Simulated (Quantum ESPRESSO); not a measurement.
# NaF (Fm-3m): a volume series of phonon spectra, part 3 of 8

Which modes of NaF drive its thermal expansion?

What experiment has found for this phase:
- volume expansion coefficient 95.1 1e-6/K and heat capacity C_P per formula unit 46.9 J/mol/K near room temperature (given in “High-Throughput Prediction of Finite-Temperature Properties using the Quasi-Harmonic Approximation”, 2016, arXiv:1603.06924)
- volume expansion coefficient 102.6 1e-6/K near room temperature (given in “Descriptors for thermal expansion in solids”, 2017, arXiv:1701.03966)

Quantum ESPRESSO 7.5; DFT PBEsol, scalar-relativistic, plane waves, GBRV ultrasoft pseudopotentials.

So far. Step 2 (Probe on a coarse mesh): The start is under 0.18 GPa at this level and looks like an insulator or semiconductor on this mesh. Step 3 (Finding the static equilibrium): After the last step pw.x solved the final cell once more on a basis chosen for it, which moves the energy without moving the atoms.

## (4) Self-consistent run

A tight ground state at this cell gives the energy of this member; its pressure is the stress at this cutoff, which can carry an offset from the finite basis.

scf.in reads:

```
&CONTROL
  calculation = 'scf'
  prefix      = 'x'
  outdir      = './tmp'
  pseudo_dir  = './pseudo'
  tprnfor     = .true.
  tstress     = .true.
/
&SYSTEM
  ibrav       = 0
  nat         = 2
  ntyp        = 2
  ecutwfc     = 45.0
  ecutrho     = 270.0
  occupations = 'fixed'
  nbnd        = 10
/
&ELECTRONS
  conv_thr         = 1.0d-12
  mixing_beta      = 0.7
  electron_maxstep = 100
/
ATOMIC_SPECIES
 Na     22.9898  Na.upf
 F      18.9984  F.upf
CELL_PARAMETERS angstrom
     0.000000000    2.322604721    2.322604721
     2.322604721    0.000000000    2.322604721
     2.322604721    2.322604721    0.000000000
ATOMIC_POSITIONS crystal
 Na     0.000000000   0.000000000   0.000000000
 F      0.500000000   0.500000000   0.500000000
K_POINTS automatic
 8 8 8 0 0 0
```

Launch:

```
$ OMP_NUM_THREADS=1 mpirun -n 4 pw.x -nk 4 -in scf.in > scf.out
```

Log:

```text
[banner, memory and clock lines left out]
Program PWSCF v.7.5

     Message from routine setup:
     using ibrav=0 with symmetry is DISCOURAGED, use correct ibrav instead

     G-vector sticks info

     bravais-lattice index     =            0
     lattice parameter (alat)  =       6.2071  a.u.
     unit-cell volume          =     169.1035 (a.u.)^3
     number of atoms/cell      =            2
     number of atomic types    =            2
     number of electrons       =        16.00
     number of Kohn-Sham states=           10
     kinetic-energy cutoff     =      45.0000  Ry
     charge density cutoff     =     270.0000  Ry
     scf convergence threshold =      1.0E-12
     mixing beta               =       0.7000
     number of iterations used =            8  plain     mixing
     Exchange-correlation= SLA  PW   PSX  PSC
                           (   1   4  10   8   0   0   0)

     celldm(1)=   6.207106  celldm(2)=   0.000000  celldm(3)=   0.000000
     celldm(4)=   0.000000  celldm(5)=   0.000000  celldm(6)=   0.000000

     crystal axes: (cart. coord. in units of alat)
               a(1) = (   0.000000   0.707107   0.707107 )
               a(2) = (   0.707107   0.000000   0.707107 )
               a(3) = (   0.707107   0.707107   0.000000 )

     reciprocal axes: (cart. coord. in units 2 pi/alat)
               b(1) = ( -0.707107  0.707107  0.707107 )
               b(2) = (  0.707107 -0.707107  0.707107 )
               b(3) = (  0.707107  0.707107 -0.707107 )

     PseudoPot. # 1 for Na read from file:
     ./pseudo/Na.upf
     Pseudo is Ultrasoft, Zval =  9.0
     Using radial grid of  819 points,  5 beta functions with:
                l(1) =   0
                l(2) =   0
                l(3) =   1
                l(4) =   1
                l(5) =   2
     Q(r) pseudized with  8 coefficients,  rinner =    1.250   1.250   1.250
                                                       1.250   1.250

     PseudoPot. # 2 for F  read from file:
     ./pseudo/F.upf
     Pseudo is Ultrasoft, Zval =  7.0
     Using radial grid of  799 points,  4 beta functions with:
                l(1) =   0
                l(2) =   0
                l(3) =   1
                l(4) =   1
     Q(r) pseudized with  8 coefficients,  rinner =    0.950   0.950   0.950

     atomic species   valence    mass     pseudopotential
     Na                9.00    22.98980     Na( 1.00)
     F                 7.00    18.99840     F ( 1.00)

     48 Sym. Ops., with inversion, found

   Cartesian axes

     site n.     atom                  positions (alat units)
         1        Na     tau(   1) = (   0.0000000   0.0000000   0.0000000  )
         2        F      tau(   2) = (   0.7071068   0.7071068   0.7071068  )

     number of k points=    29
                       cart. coord. in units 2pi/alat
        k(    1) = (   0.0000000   0.0000000   0.0000000), wk =   0.0039062
        k(    2) = (   0.0883883   0.0883883  -0.0883883), wk =   0.0312500
        k(    3) = (   0.1767767   0.1767767  -0.1767767), wk =   0.0312500
        k(    4) = (   0.2651650   0.2651650  -0.2651650), wk =   0.0312500
        k(    5) = (  -0.3535534  -0.3535534   0.3535534), wk =   0.0156250
        k(    6) = (   0.1767767   0.0000000   0.0000000), wk =   0.0234375
        k(    7) = (   0.2651650   0.0883883  -0.0883883), wk =   0.0937500
        k(    8) = (   0.3535534   0.1767767  -0.1767767), wk =   0.0937500
        k(    9) = (  -0.2651650  -0.4419417   0.4419417), wk =   0.0937500
        k(   10) = (  -0.1767767  -0.3535534   0.3535534), wk =   0.0937500
        k(   11) = (  -0.0883883  -0.2651650   0.2651650), wk =   0.0937500
        k(   12) = (   0.0000000  -0.1767767   0.1767767), wk =   0.0468750
        k(   13) = (   0.3535534   0.0000000   0.0000000), wk =   0.0234375
        k(   14) = (   0.4419417   0.0883883  -0.0883883), wk =   0.0937500
        k(   15) = (  -0.1767767  -0.5303301   0.5303301), wk =   0.0937500
        k(   16) = (  -0.0883883  -0.4419417   0.4419417), wk =   0.0937500
[...]
k(   22) = (   0.3535534   0.1767767   0.0000000), wk =   0.0937500
        k(   23) = (  -0.2651650  -0.4419417   0.6187184), wk =   0.1875000
        k(   24) = (  -0.1767767  -0.3535534   0.5303301), wk =   0.0937500
        k(   25) = (  -0.1767767  -0.5303301   0.7071068), wk =   0.0937500
        k(   26) = (  -0.0883883  -0.4419417   0.6187184), wk =   0.1875000
        k(   27) = (   0.0000000  -0.3535534   0.5303301), wk =   0.0937500
        k(   28) = (  -0.7071068   0.1767767  -0.0000000), wk =   0.0468750
        k(   29) = (  -0.7071068   0.3535534   0.0000000), wk =   0.0234375

     Dense  grid:    12627 G-vectors     FFT dimensions: (  36,  36,  36)

     Smooth grid:     6855 G-vectors     FFT dimensions: (  27,  27,  27)

     Initial potential from superposition of free atoms

     starting charge      15.9936, renormalised to      16.0000
     Starting wfcs are    9 randomized atomic wfcs +    1 random wfcs

     per-process dynamical memory:    16.4 Mb

     Self-consistent Calculation

     iteration #  1     ecut=    45.00 Ry     beta= 0.70
     Davidson diagonalization with overlap
     ethr =  1.00E-02,  avg # of iterations =  4.4

     total energy              =    -143.82851683 Ry
     estimated scf accuracy    <       0.19828641 Ry

     iteration #  2     ecut=    45.00 Ry     beta= 0.70
     Davidson diagonalization with overlap
     ethr =  1.24E-03,  avg # of iterations =  2.0

     total energy              =    -143.87123567 Ry
     estimated scf accuracy    <       0.21932590 Ry

     iteration #  3     ecut=    45.00 Ry     beta= 0.70
     Davidson diagonalization with overlap
     ethr =  1.24E-03,  avg # of iterations =  2.0

     total energy              =    -143.91531071 Ry
     estimated scf accuracy    <       0.00141419 Ry

     iteration #  4     ecut=    45.00 Ry     beta= 0.70
     Davidson diagonalization with overlap
     ethr =  8.84E-06,  avg # of iterations =  2.7

     total energy              =    -143.91550601 Ry
     estimated scf accuracy    <       0.00003511 Ry

     iteration #  5     ecut=    45.00 Ry     beta= 0.70
     Davidson diagonalization with overlap
     ethr =  2.19E-07,  avg # of iterations =  2.0

     total energy              =    -143.91551053 Ry
     estimated scf accuracy    <       0.00000203 Ry

     iteration #  6     ecut=    45.00 Ry     beta= 0.70
     Davidson diagonalization with overlap
     ethr =  1.27E-08,  avg # of iterations =  2.0

     total energy              =    -143.91551086 Ry
     estimated scf accuracy    <       0.00000039 Ry

     iteration #  7     ecut=    45.00 Ry     beta= 0.70
     Davidson diagonalization with overlap
     ethr =  2.45E-09,  avg # of iterations =  1.0

     total energy              =    -143.91551088 Ry
     estimated scf accuracy    <          6.1E-09 Ry

     iteration #  8     ecut=    45.00 Ry     beta= 0.70
     Davidson diagonalization with overlap
     ethr =  3.83E-11,  avg # of iterations =  2.3

     total energy              =    -143.91551089 Ry
     estimated scf accuracy    <          4.0E-10 Ry

     iteration #  9     ecut=    45.00 Ry     beta= 0.70
     Davidson diagonalization with overlap
     ethr =  2.49E-12,  avg # of iterations =  1.4

     total energy              =    -143.91551089 Ry
     estimated scf accuracy    <          2.5E-10 Ry

     iteration # 10     ecut=    45.00 Ry     beta= 0.70
     Davidson diagonalization with overlap
     ethr =  1.58E-12,  avg # of iterations =  2.0

     total energy              =    -143.91551089 Ry
     estimated scf accuracy    <          1.2E-12 Ry

     iteration # 11     ecut=    45.00 Ry     beta= 0.70
     Davidson diagonalization with overlap
     ethr =  1.00E-13,  avg # of iterations =  1.0

     End of self-consistent calculation

          k = 0.0000 0.0000 0.0000 (   869 PWs)   bands (ev):

   -46.1529 -18.3923 -18.1941 -18.1941 -18.1941   0.6520   0.6520   0.6520
     6.7701  19.4220

          k = 0.0884 0.0884-0.0884 (   887 PWs)   bands (ev):

   -46.1510 -18.6053 -18.1960 -18.1960 -17.9621   0.3516   0.6130   0.6130
     7.3176  17.6765

          k = 0.1768 0.1768-0.1768 (   878 PWs)   bands (ev):

   -46.1463 -18.8361 -18.2003 -18.2003 -17.6846  -0.2563   0.5202   0.5202
     8.6325  15.5823

          k = 0.2652 0.2652-0.2652 (   863 PWs)   bands (ev):

   -46.1416 -18.9866 -18.2046 -18.2046 -17.4866  -0.7630   0.4291   0.4291
    10.1884  13.9095

          k =-0.3536-0.3536 0.3536 (   862 PWs)   bands (ev):

   -46.1397 -19.0384 -18.2063 -18.2063 -17.4147  -0.9533   0.3919   0.3919
    11.2141  12.9231

          k = 0.1768 0.0000 0.0000 (   881 PWs)   bands (ev):

   -46.1503 -18.6198 -18.2018 -18.2018 -17.9337   0.3024   0.5858   0.5858
     7.4895  17.4911

          k = 0.2652 0.0884-0.0884 (   864 PWs)   bands (ev):

   -46.1466 -18.7665 -18.2090 -18.2059 -17.7524  -0.1286   0.4959   0.5027
     8.5307  15.9420

          k = 0.3536 0.1768-0.1768 (   862 PWs)   bands (ev):

   -46.1419 -18.9030 -18.2134 -18.2122 -17.5742  -0.5869   0.3677   0.4135
    10.0129  14.4055

          k =-0.2652-0.4419 0.4419 (   856 PWs)   bands (ev):

   -46.1391 -18.9749 -18.2209 -18.2123 -17.4741  -0.8356   0.2725   0.3692
    11.4055  13.1554

          k =-0.1768-0.3536 0.3536 (   860 PWs)   bands (ev):

   -46.1397 -18.9675 -18.2259 -18.2065 -17.4846  -0.7819   0.2670   0.3945
    10.9954  13.5457

          k =-0.0884-0.2652 0.2652 (   869 PWs)   bands (ev):

   -46.1435 -18.8829 -18.2226 -18.1993 -17.6035  -0.4502   0.3597   0.4759
     9.4913  14.9206

          k = 0.0000-0.1768 0.1768 (   871 PWs)   bands (ev):

   -46.1481 -18.7408 -18.2102 -18.1949 -17.7934   0.0155   0.5066   0.5670
     8.1063  16.4356

          k = 0.3536 0.0000 0.0000 (   849 PWs)   bands (ev):

   -46.1442 -18.7267 -18.2204 -18.2204 -17.7714  -0.2657   0.4351   0.4351
     9.1994  15.4251

          k = 0.4419 0.0884-0.0884 (   857 PWs)   bands (ev):

   -46.1405 -18.7455 -18.2323 -18.2277 -17.7281  -0.4946   0.2955   0.3579
    10.4410  14.5218

          k =-0.1768-0.5303 0.5303 (   863 PWs)   bands (ev):

   -46.1377 -18.7955 -18.2555 -18.2267 -17.6436  -0.6022   0.0715   0.3153
    11.9126  13.6153

          k =-0.0884-0.4419 0.4419 (   861 PWs)   bands (ev):

   -46.1374 -18.8483 -18.2696 -18.2180 -17.5728  -0.5789  -0.0651   0.3310
[...]
k = 0.0000-0.3536 0.3536 (   867 PWs)   bands (ev):

[...]
k = 0.5303-0.0000 0.0000 (   858 PWs)   bands (ev):

[...]
k =-0.0884-0.6187 0.6187 (   857 PWs)   bands (ev):

[...]
k = 0.0000-0.5303 0.5303 (   858 PWs)   bands (ev):

[...]
k =-0.7071 0.0000 0.0000 (   846 PWs)   bands (ev):

[...]
k = 0.3536 0.1768 0.0000 (   859 PWs)   bands (ev):

   -46.1429 -18.8191 -18.2305 -18.2084 -17.6629  -0.3954   0.3260   0.4354
     9.6515  15.0051

          k =-0.2652-0.4419 0.6187 (   863 PWs)   bands (ev):

   -46.1392 -18.8622 -18.2454 -18.2180 -17.5828  -0.5998   0.1426   0.3477
    11.1131  14.0173

          k =-0.1768-0.3536 0.5303 (   848 PWs)   bands (ev):

   -46.1376 -18.8778 -18.2485 -18.2251 -17.5517  -0.6719   0.0636   0.3089
    12.2184  13.1639

          k =-0.1768-0.5303 0.7071 (   863 PWs)   bands (ev):

   -46.1377 -18.6941 -18.2511 -18.2475 -17.7466  -0.5460   0.1590   0.2562
    11.7001  14.0309

          k =-0.0884-0.4419 0.6187 (   859 PWs)   bands (ev):

   -46.1362 -18.6998 -18.2847 -18.2524 -17.6978  -0.4510  -0.0961   0.2070
    13.0261  13.5337

          k = 0.0000-0.3536 0.5303 (   864 PWs)   bands (ev):

   -46.1368 -18.7756 -18.2800 -18.2369 -17.6292  -0.4429  -0.1471   0.2551
    12.4435  13.8172

          k =-0.7071 0.1768-0.0000 (   860 PWs)   bands (ev):

   -46.1356 -18.5176 -18.3213 -18.2597 -17.8593  -0.5305   0.0934   0.1570
    13.5936  13.6925

          k =-0.7071 0.3536 0.0000 (   876 PWs)   bands (ev):

   -46.1356 -18.6432 -18.2904 -18.2904 -17.7164  -0.2355  -0.2355   0.0738
    13.6400  13.6400

     highest occupied, lowest unoccupied level (ev):     0.6520    6.7701

!    total energy              =    -143.91551089 Ry
     estimated scf accuracy    <          2.8E-13 Ry

     The total energy is the sum of the following terms:
     one-electron contribution =     -87.00939123 Ry
     hartree contribution      =      50.08980003 Ry
     xc contribution           =     -23.45480470 Ry
     ewald contribution        =     -83.54111498 Ry

     convergence has been achieved in  11 iterations

     Forces acting on atoms (cartesian axes, Ry/au):

     atom    1 type  1   force =    -0.00000000    0.00000000    0.00000000
     atom    2 type  2   force =    -0.00000000   -0.00000000    0.00000000

     Total force =     0.000000     Total SCF correction =     0.000000

     Computing stress (Cartesian axis) and pressure

          total   stress  (Ry/bohr**3)                   (kbar)     P=        0.01
   0.00000004  -0.00000000  -0.00000000            0.01       -0.00       -0.00
  -0.00000000   0.00000004  -0.00000000           -0.00        0.01       -0.00
  -0.00000000  -0.00000000   0.00000004           -0.00       -0.00        0.01

     XML data file, charge density, pseudopotentials, collected wavefunctions
```

Elapsed: 5.4 s, on 4 MPI ranks of AMD EPYC 7571, shared host.

On a basis chosen for the relaxed cell the pressure is 0.001 GPa, small enough for phonons.

(Part 3 of 8 ends here.)

[Logs are printed without paths, hosts, clocks, repeated set-up lines and the standing remarks that a program may print on its own settings, such as how far it seeks lower states.]

[Hosts, paths, dates, database ids (printed as entryN), source tags and the programs' standing remarks are cut or masked in the printed files.]

[A step with changed settings may run another functional than the one named; its input shows which.]

[Of the runs on displaced cells, only some may be shown.]
